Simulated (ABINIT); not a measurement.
# A GW chain in ABINIT: CuCl (Nantokite), part 2 of 3

How does a plane-wave GW calculation on CuCl (Nantokite) run from the first input to the gap?

ABINIT 10.8.3; PBE and many-body steps on it, plane waves. Known limits of the many-body steps: not at the basis limit; d shell near the gap, gap tends to lie low; coarse k mesh.

So far. Step 2 (Ground state): The gap is direct, at Γ.

The database entry behind the starting cell differs from later determinations by our own check (0.1 to 0.3 % short, probably kX units), so it need not match the best structure at ambient conditions.

In doubt: a PseudoDojo file used here is known to give poor structures and forces, which bears on pressures, cells, forces and phonons.

## (3) Bands along the symmetry lines

Level of this step: DFT, PBE, plane waves, norm-conserving pseudopotentials (ABINIT).

The cheap functional maps the bands first; the places of the edges decide which points the dearer methods must see.

run.abi reads:

```
acell 3*1.0 Angstrom
rprim 
  -0.000000000000 2.702850000000 2.702850000000
  2.702850000000 -0.000000000000 2.702850000000
  2.702850000000 2.702850000000 -0.000000000000
ntypat 2
znucl 29 17
natom 2
typat 1 2
xred 
  0.000000000000 0.000000000000 0.000000000000
  0.250000000000 0.250000000000 0.250000000000
pp_dirpath "pseudos"
pseudos "Cu.upf, Cl.upf"
ecut 42
iscf -2
irdden 1
kptopt 0
nkpt 50
kpt 
  0.00000000 0.00000000 0.00000000
  -0.06250000 -0.06250000 0.00000000
  -0.12500000 -0.12500000 0.00000000
  -0.18750000 -0.18750000 0.00000000
  -0.25000000 -0.25000000 0.00000000
  -0.31250000 -0.31250000 0.00000000
  -0.37500000 -0.37500000 0.00000000
  -0.43750000 -0.43750000 0.00000000
  -0.50000000 -0.50000000 0.00000000
  -0.48437500 -0.48437500 0.03125000
  -0.46875000 -0.46875000 0.06250000
  -0.45312500 -0.45312500 0.09375000
  -0.43750000 -0.43750000 0.12500000
  -0.42187500 -0.42187500 0.15625000
  -0.40625000 -0.40625000 0.18750000
  -0.39062500 -0.39062500 0.21875000
  -0.37500000 -0.37500000 0.25000000
  -0.37500000 0.00000000 0.37500000
  -0.32812500 0.00000000 0.32812500
  -0.28125000 0.00000000 0.28125000
  -0.23437500 0.00000000 0.23437500
  -0.18750000 0.00000000 0.18750000
  -0.14062500 0.00000000 0.14062500
  -0.09375000 0.00000000 0.09375000
  -0.04687500 0.00000000 0.04687500
  0.00000000 0.00000000 0.00000000
  0.00000000 0.00000000 0.06250000
  0.00000000 0.00000000 0.12500000
  0.00000000 0.00000000 0.18750000
  0.00000000 0.00000000 0.25000000
  0.00000000 0.00000000 0.31250000
  0.00000000 0.00000000 0.37500000
  0.00000000 0.00000000 0.43750000
  -0.00000000 -0.00000000 0.50000000
  -0.06250000 -0.03125000 0.46875000
  -0.12500000 -0.06250000 0.43750000
  -0.18750000 -0.09375000 0.40625000
  -0.25000000 -0.12500000 0.37500000
  -0.31250000 -0.15625000 0.34375000
  -0.37500000 -0.18750000 0.31250000
  -0.43750000 -0.21875000 0.28125000
  -0.50000000 -0.25000000 0.25000000
  -0.50000000 -0.28125000 0.21875000
  -0.50000000 -0.31250000 0.18750000
  -0.50000000 -0.34375000 0.15625000
  -0.50000000 -0.37500000 0.12500000
  -0.50000000 -0.40625000 0.09375000
  -0.50000000 -0.43750000 0.06250000
  -0.50000000 -0.46875000 0.03125000
  -0.50000000 -0.50000000 0.00000000
istwfk *1
nband 20
nbdbuf 2
tolwfr 1e-08
nstep 40
prtwf 0
prtvol 0
indata_prefix "in"
outdata_prefix "out"
tmpdata_prefix "tmp"
```

Started as:

```
$ OMP_NUM_THREADS=1 mpirun -n 8 abinit run.abi > log
```

Numbers of over 12 decimals in the logs are rounded to 6 here.

Log:

```text
.Version 10.8.3 of ABINIT. v10.8.2 released Aug 2026.

 Symmetries : space group F-4 3 m (#216); Bravais cF (face-center cubic)
[... echo of the input left out ...]
== DATASET  1 ==================================================================
-   mpi_nproc: 8, omp_nthreads: 1 (-1 if OMP is not activated)

--- !DatasetInfo
iteration_state: {dtset: 1, }
dimensions: {natom: 2, nkpt: 50, mband: 20, nsppol: 1, nspinor: 1, nspden: 1, mpw: 3490, }
cutoff_energies: {ecut:  42.0, pawecutdg:  -1.0, }
electrons: {nelect:   2.60000000E+01, charge:   0.00000000E+00, occopt:   1.00000000E+00, tsmear:   1.00000000E-02, }

 Real(R)+Recip(G) space primitive vectors, cartesian coordinates (Bohr,Bohr^-1):
 R(1)=  0.0000000  5.1076463  5.1076463  G(1)= -0.0978924  0.0978924  0.0978924
 R(2)=  5.1076463  0.0000000  5.1076463  G(2)=  0.0978924 -0.0978924  0.0978924
 R(3)=  5.1076463  5.1076463  0.0000000  G(3)=  0.0978924  0.0978924 -0.0978924
 Unit cell volume ucvol=  2.6649707E+02 bohr^3
 Angles (23,13,12)=  6.00000000E+01  6.00000000E+01  6.00000000E+01 degrees

 getcut: wavevector=  0.0000  0.0000  0.0000  ngfft=  45  45  45
         ecut(hartree)=     42.000   => boxcut(ratio)=   2.08798

--- Pseudopotential description ------------------------------------------------
- Cu Generated using ONCVPSP code by D. R. Hamann
- 29.00000  19.00000  171031                  znucl, zion, pspdat
12 -101130 2 -1 1492                          pspcod,pspxc,lmax,lloc,mmax
     nproj     2     2     2
  pspatm : epsatm=   21.66068635
         --- l  ekb(1:nproj) -->
             0    5.018228   -0.401224
             1   -3.482181   -0.761012
             2   -6.875193   -2.519588
 pspatm: atomic psp has been read  and splines computed

- Cl Generated using ONCVPSP code by D. R. Hamann
- 17.00000   7.00000  171031                  znucl, zion, pspdat
12 -101130 2 -1 1028                          pspcod,pspxc,lmax,lloc,mmax
     nproj     2     2     2
  pspatm : epsatm=    9.12776517
         --- l  ekb(1:nproj) -->
[...]
pspatm: atomic psp has been read  and splines computed

--------------------------------------------------------------------------------

================================================================================
 prteigrs : about to open file out_EIG
 Non-SCF case, kpt    1 (  0.00000  0.00000  0.00000), residuals and eigenvalues=
  5.62E-09  8.00E-10  3.59E-09  6.11E-09  1.57E-09  1.91E-09  1.91E-09  6.50E-09
  6.03E-09  8.37E-09  2.57E-09  5.18E-09  7.31E-09  5.71E-09  2.72E-09  4.10E-09
  7.85E-09  5.22E-09  7.80E-09  9.33E-09
 -3.9179E+00 -2.3538E+00 -2.3538E+00 -2.3538E+00 -4.6254E-01 -1.7749E-02
 -1.7749E-02 -1.7749E-02  1.0957E-01  1.0957E-01  1.6453E-01  1.6453E-01
  1.6453E-01  1.8413E-01  4.0858E-01  4.0858E-01  4.0858E-01  5.8409E-01
  5.8409E-01  6.3249E-01
 Non-SCF case, kpt    2 ( -0.06250 -0.06250  0.00000), residuals and eigenvalues=
[...]
5.8525E-01  6.4435E-01
 Non-SCF case, kpt    3 ( -0.12500 -0.12500  0.00000), residuals and eigenvalues=
[...]
4.74E-09  7.25E-09  2.94E-07  1.13E-05
[...]
5.8864E-01  6.7718E-01
[...]
Non-SCF case, kpt   49 ( -0.50000 -0.46875  0.03125), residuals and eigenvalues=
[...]
6.2830E-01  6.6041E-01
 Non-SCF case, kpt   50 ( -0.50000 -0.50000  0.00000), residuals and eigenvalues=
[...]
-2.2495E-02 -2.2495E-02  1.0489E-01  1.1354E-01  1.1655E-01  1.2390E-01
  1.2390E-01  2.9018E-01  3.2753E-01  4.8643E-01  5.6732E-01  5.6732E-01
  6.2433E-01  6.6011E-01

--- !ResultsGS
iteration_state: {dtset: 1, }
comment   : Summary of ground state results
lattice_vectors:
- [ -0.0000000,   5.1076463,   5.1076463, ]
- [  5.1076463,  -0.0000000,   5.1076463, ]
- [  5.1076463,   5.1076463,  -0.0000000, ]
lattice_lengths: [   7.22330,    7.22330,    7.22330, ]
lattice_angles: [ 60.000,  60.000,  60.000, ] # degrees, (23, 13, 12)
lattice_volume:   2.6649707E+02
convergence: {deltae:  0.000E+00, res2:  0.000E+00, residm:  9.945E-09, diffor:  0.000E+00, }
etotal    :  -2.06036882E+02
entropy   :   0.00000000E+00
fermie    :   1.64529028E-01
cartesian_stress_tensor: null
pressure_GPa: null
xred      :
- [  0.0000E+00,   0.0000E+00,   0.0000E+00, Cu]
- [  2.5000E-01,   2.5000E-01,   2.5000E-01, Cl]
cartesian_forces: null
force_length_stats: {min: null, max: null, mean: null, }

 Integrated electronic density in atomic spheres:
 ------------------------------------------------
 Atom  Sphere_radius  Integrated_density
[...]
================================================================================

 ----iterations are completed or convergence reached----

 Mean square residual over all n,k,spin=   51.024E-10; max=  99.452E-10
 reduced coordinates (array xred) for    2 atoms
       0.000000000000      0.000000000000      0.000000000000
       0.250000000000      0.250000000000      0.250000000000

 cartesian coordinates (angstrom) at end:
[...]
length scales=  1.889726125908  1.889726125908  1.889726125908 bohr
              =  1.000000000000  1.000000000000  1.000000000000 angstroms
 prteigrs : about to open file out_EIG
 Eigenvalues (hartree) for nkpt=  50  k points:
 kpt#   1, nband= 20, wtk=  1.00000, kpt=  0.0000  0.0000  0.0000 (reduced coord)
[...]
kpt#   2, nband= 20, wtk=  1.00000, kpt= -0.0625 -0.0625  0.0000 (reduced coord)
[...]
kpt#   3, nband= 20, wtk=  1.00000, kpt= -0.1250 -0.1250  0.0000 (reduced coord)
[...]
kpt#  49, nband= 20, wtk=  1.00000, kpt= -0.5000 -0.4687  0.0313 (reduced coord)
[...]
0.55967    0.56778    0.62830    0.66041
 kpt#  50, nband= 20, wtk=  1.00000, kpt= -0.5000 -0.5000  0.0000 (reduced coord)
  -3.91791   -2.35380   -2.35379   -2.35379   -0.44063   -0.07847   -0.02250   -0.02250
   0.10489    0.11354    0.11655    0.12390    0.12390    0.29018    0.32753    0.48643
   0.56732    0.56732    0.62433    0.66011

== END DATASET(S) ==============================================================
================================================================================

 -outvars: echo values of variables after computation  --------
            nband          20
             nkpt          50
          spgroup         216
 [... the other variables as echoed above ...]

 Calculation completed.
```

Elapsed: 20 s, on 8 MPI ranks of Arm Neoverse N1, shared host; peak memory 0.54 GiB; 2.7 min of CPU time.

This step gave:

```
gap                        : 0.5333 eV
k of the valence top       : 0, 0, 0
k of the conduction bottom : 0, 0, 0
least direct gap           : 0.5333 eV
```

The gap is 0.533 eV, as in the run before at this level.

The electronic bands at the labelled points (eV, zero at the top of the highest filled band):

| point | band 10 | band 11 | band 12 | band 13 | band 14 | band 15 | band 16 | band 17 |
| --- | --- | --- | --- | --- | --- | --- | --- | --- |
| Γ | -1.50 | 0.00 | 0.00 | 0.00 | 0.53 | 6.64 | 6.64 | 6.64 |
| halfway | -1.40 | -0.64 | -0.60 | -0.60 | 2.81 | 4.95 | 8.15 | 8.15 |
| X | -1.39 | -1.31 | -1.11 | -1.11 | 3.42 | 4.44 | 8.76 | 10.96 |
| halfway | -1.42 | -1.35 | -1.04 | -1.04 | 3.70 | 4.63 | 8.52 | 10.18 |
| U | -1.42 | -1.34 | -1.03 | -0.88 | 4.19 | 5.09 | 8.04 | 9.13 |
| jump to K | -1.42 | -1.34 | -1.03 | -0.88 | 4.19 | 5.09 | 8.04 | 9.13 |
| halfway | -1.44 | -0.92 | -0.73 | -0.26 | 2.99 | 5.91 | 6.68 | 7.45 |
| Γ | -1.50 | 0.00 | 0.00 | 0.00 | 0.53 | 6.64 | 6.64 | 6.64 |
| halfway | -1.50 | -0.84 | -0.26 | -0.26 | 2.19 | 6.00 | 7.14 | 7.14 |
| L | -1.42 | -1.37 | -0.57 | -0.57 | 2.88 | 6.80 | 7.08 | 7.08 |
| halfway | -1.47 | -1.32 | -0.90 | -0.69 | 4.13 | 5.57 | 6.98 | 8.22 |
| W | -1.59 | -1.32 | -1.12 | -0.79 | 5.03 | 5.20 | 7.39 | 7.77 |
| halfway | -1.52 | -1.32 | -1.11 | -0.91 | 4.04 | 4.77 | 8.30 | 9.07 |
| X | -1.39 | -1.31 | -1.11 | -1.11 | 3.42 | 4.44 | 8.76 | 10.96 |

## (4) Empty states on the mesh, 4×4×4 mesh, 97 bands

The sums over transitions need many empty states on a uniform mesh; this step solves for them.

run.abi reads:

```
acell 3*1.0 Angstrom
rprim 
  -0.000000000000 2.702850000000 2.702850000000
  2.702850000000 -0.000000000000 2.702850000000
  2.702850000000 2.702850000000 -0.000000000000
ntypat 2
znucl 29 17
natom 2
typat 1 2
xred 
  0.000000000000 0.000000000000 0.000000000000
  0.250000000000 0.250000000000 0.250000000000
pp_dirpath "pseudos"
pseudos "Cu.upf, Cl.upf"
ecut 42
ngkpt 4 4 4
nshiftk 1
shiftk 0 0 0
kptopt 1
chksymbreak 0
irdden 1
istwfk *1
nband 97
prtvol 0
optdriver 6
gwr_task "HDIAGO"
paral_kgb 0
occopt 1
indata_prefix "in"
outdata_prefix "out"
tmpdata_prefix "tmp"
```

Log:

```text
[banner, memory and clock lines left out]
.Version 10.8.3 of ABINIT. v10.8.2 released Aug 2026.

 Symmetries : space group F-4 3 m (#216); Bravais cF (face-center cubic)
[... echo of the input left out ...]
== DATASET  1 ==================================================================
-   mpi_nproc: 8, omp_nthreads: 1 (-1 if OMP is not activated)

--- !DatasetInfo
iteration_state: {dtset: 1, }
dimensions: {natom: 2, nkpt: 8, mband: 97, nsppol: 1, nspinor: 1, nspden: 1, mpw: 3490, }
cutoff_energies: {ecut:  42.0, pawecutdg:  -1.0, }
electrons: {nelect:   2.60000000E+01, charge:   0.00000000E+00, occopt:   1.00000000E+00, tsmear:   1.00000000E-02, }

.Using double precision arithmetic; gwpc =  8

- Reading GS density from: in_DEN

--- Pseudopotential description ------------------------------------------------
- Cu Generated using ONCVPSP code by D. R. Hamann
- 29.00000  19.00000  171031                  znucl, zion, pspdat
12 -101130 2 -1 1492                          pspcod,pspxc,lmax,lloc,mmax
     nproj     2     2     2
  pspatm : epsatm=   21.66068635
         --- l  ekb(1:nproj) -->
             0    5.018228   -0.401224
             1   -3.482181   -0.761012
             2   -6.875193   -2.519588
 pspatm: atomic psp has been read  and splines computed

- Cl Generated using ONCVPSP code by D. R. Hamann
- 17.00000   7.00000  171031                  znucl, zion, pspdat
12 -101130 2 -1 1028                          pspcod,pspxc,lmax,lloc,mmax
     nproj     2     2     2
  pspatm : epsatm=    9.12776517
         --- l  ekb(1:nproj) -->
             0    8.139296    0.698720
             1    3.821713    1.107519
             2   -2.938609   -0.805455
 pspatm: atomic psp has been read  and splines computed

   8.00499739E+02                                ecore*ucvol(ha*bohr**3)

 Total charge density [el/Bohr^3]
)     Maximum=    4.4192E+00  at reduced coord.    0.0222    0.0444    0.9111
)     Minimum=    1.8561E-03  at reduced coord.    0.5111    0.4889    0.4889
   Integrated=    2.6000E+01

 === KS gaps after direct diagonalization ===
 Direct band gap semiconductor
 Fundamental gap:     0.533 (eV)
   VBM:     4.477 (eV) at k: [ 0.0000E+00,  0.0000E+00,  0.0000E+00]
   CBM:     5.010 (eV) at k: [ 0.0000E+00,  0.0000E+00,  0.0000E+00]
 Direct gap:         0.533 (eV) at k: [ 0.0000E+00,  0.0000E+00,  0.0000E+00]

== END DATASET(S) ==============================================================

 -outvars: echo values of variables after computation  --------
           etotal      0.0000000000E+00
            nband          97
             nkpt           8
          spgroup         216
 [... the other variables as echoed above ...]

 Calculation completed.
```

Elapsed: 55 s, on 8 MPI ranks; peak memory 5.6 GiB; 7.3 min of CPU time.

Numbers from this step:

| Property | Result |
| --- | --- |
| gap | 0.5332 eV |
| k of the valence top | 0, 0, 0 |
| k of the conduction bottom | 0, 0, 0 |
| least direct gap | 0.5332 eV |
| k points computed | 8 |
| lowest point of the top converged band, above the valence top | 79.8639 eV |

On this mesh the gap is 0.533 eV.

## (5) Screening, 4×4×4 mesh, 89 bands, screening to 149.7 eV

The RPA dielectric matrix is built and inverted for each q.

This step: RPA screening on PBE, plane waves, norm-conserving pseudopotentials.

Changes to run.abi since step 4:

```diff
@@ -20,10 +20,11 @@
 chksymbreak 0
-irdden 1
 istwfk *1
-nband 97
-prtvol 0
-optdriver 6
-gwr_task "HDIAGO"
-paral_kgb 0
 occopt 1
+irdwfk 1
+optdriver 3
+nband 89
+ecuteps 5.5
+inclvkb 2
+awtr 1
+symchi 1
 indata_prefix "in"
```

Log:

```text
.Version 10.8.3 of ABINIT. v10.8.2 released Aug 2026.

 Symmetries : space group F-4 3 m (#216); Bravais cF (face-center cubic)
[... echo of the input left out ...]
== DATASET  1 ==================================================================
-   mpi_nproc: 8, omp_nthreads: 1 (-1 if OMP is not activated)

--- !DatasetInfo
iteration_state: {dtset: 1, }
dimensions: {natom: 2, nkpt: 8, mband: 89, nsppol: 1, nspinor: 1, nspden: 1, mpw: 3490, }
cutoff_energies: {ecut:  42.0, pawecutdg:  -1.0, }
electrons: {nelect:   2.60000000E+01, charge:   0.00000000E+00, occopt:   1.00000000E+00, tsmear:   1.00000000E-02, }

 SCREENING: Calculation of the susceptibility and dielectric matrices

 Based on a program developped by R.W. Godby, V. Olevano, G. Onida, and L. Reining.
 Incorporated in ABINIT by V. Olevano, G.-M. Rignanese, and M. Torrent.
.Using double precision arithmetic ; gwpc =  8

[... cell and pseudopotentials left out ...]
--------------------------------------------------------------------------------

 ==== K-mesh for the wavefunctions ====
 Number of points in the irreducible wedge :     8
[... list of points left out ...]
 Together with 24 symmetry operations and time-reversal symmetry
 yields    64 points in the full Brillouin Zone.

 ==== Q-mesh for the screening function ====
 Number of points in the irreducible wedge :     8
[... list of points left out ...]
 Together with 24 symmetry operations and time-reversal symmetry
 yields    64 points in the full Brillouin Zone.

 setmesh: FFT mesh size selected  =    30x   30x   30
          total number of points  =        27000

 vcoul_init : cutoff-mode = AUXILIARY_FUNCTION
 q-points for optical limit:   1
     1)      0.000010    0.000020    0.000030

- screening: taking advantage of time-reversal symmetry
- Maximum band index for partially occupied states nbvw = 13
- Remaining bands to be divided among processors   nbcw = 76
- Number of bands treated by each node ~9

 Number of electrons calculated from density =   26.0000; Expected =   26.0000
 average of density, n =  0.097562
 r_s =    1.3475
 omega_plasma =   30.1298 [eV]

 calculating chi0 at frequencies [eV] :
  1    0.000000E+00    0.000000E+00
  2    0.000000E+00    3.012979E+01

--------------------------------------------------------------------------------
  q-point number  1        q = ( 0.000000, 0.000000, 0.000000) [r.l.u.]
--------------------------------------------------------------------------------
[... chi0 elements left out ...]
 For q-point:  0.000010 0.000020 0.000030
  dielectric constant =  15.0215
  dielectric constant without local fields =  15.4064

  Average fulfillment of the sum rule on Im[epsilon] for q-point    1 :     44.39  [%]
[... wings left out ...]
  q-point number  2        q = ( 0.250000, 0.000000, 0.000000) [r.l.u.]
--------------------------------------------------------------------------------
[... chi0 elements left out ...]
  Average fulfillment of the sum rule on Im[epsilon] for q-point    2 :     53.14  [%]

 [... 6 further q-points ...]
```

Wall time 28 s (8 MPI ranks); peak memory 1.3 GiB; 3.8 min of CPU time.

This step gave:

* ε∞ with local fields, on this mesh, along the program's q direction: 15.02
* the same without local fields: 15.41
* plasma frequency: 30.13 eV
* plane waves in the screening matrix: 169

Local fields lower ε∞ by 2 %. On a Γ-centred mesh this coarse the value itself is usually too large, while a short band sum pulls it down.

(Continued in part 3 of 3.)

[Paths, hosts, dates, memory and timing lines, banners, echoed tables and standing remarks are left out of the program output.]

[Logs are printed without paths, hosts, clocks, repeated set-up lines and the standing remarks that a program may print on its own settings, such as how far it seeks lower states.]

[Runs of the session that timed out or met a known fault of the program may be left out.]

[Hosts, paths, dates, database ids (printed as entryN), source tags and the programs' standing remarks are cut or masked in the printed files.]

[G0W0 gaps are taken among the corrected bands and points alone; a level outside them can change the order at an edge.]

[Where the unnamed code stands beside ABINIT at settings called matched, ABINIT's density can come from a denser mesh and the files from another edition; pairs whose starting gaps differed by over 0.03 eV were left out, so agreement reads better than it is.]
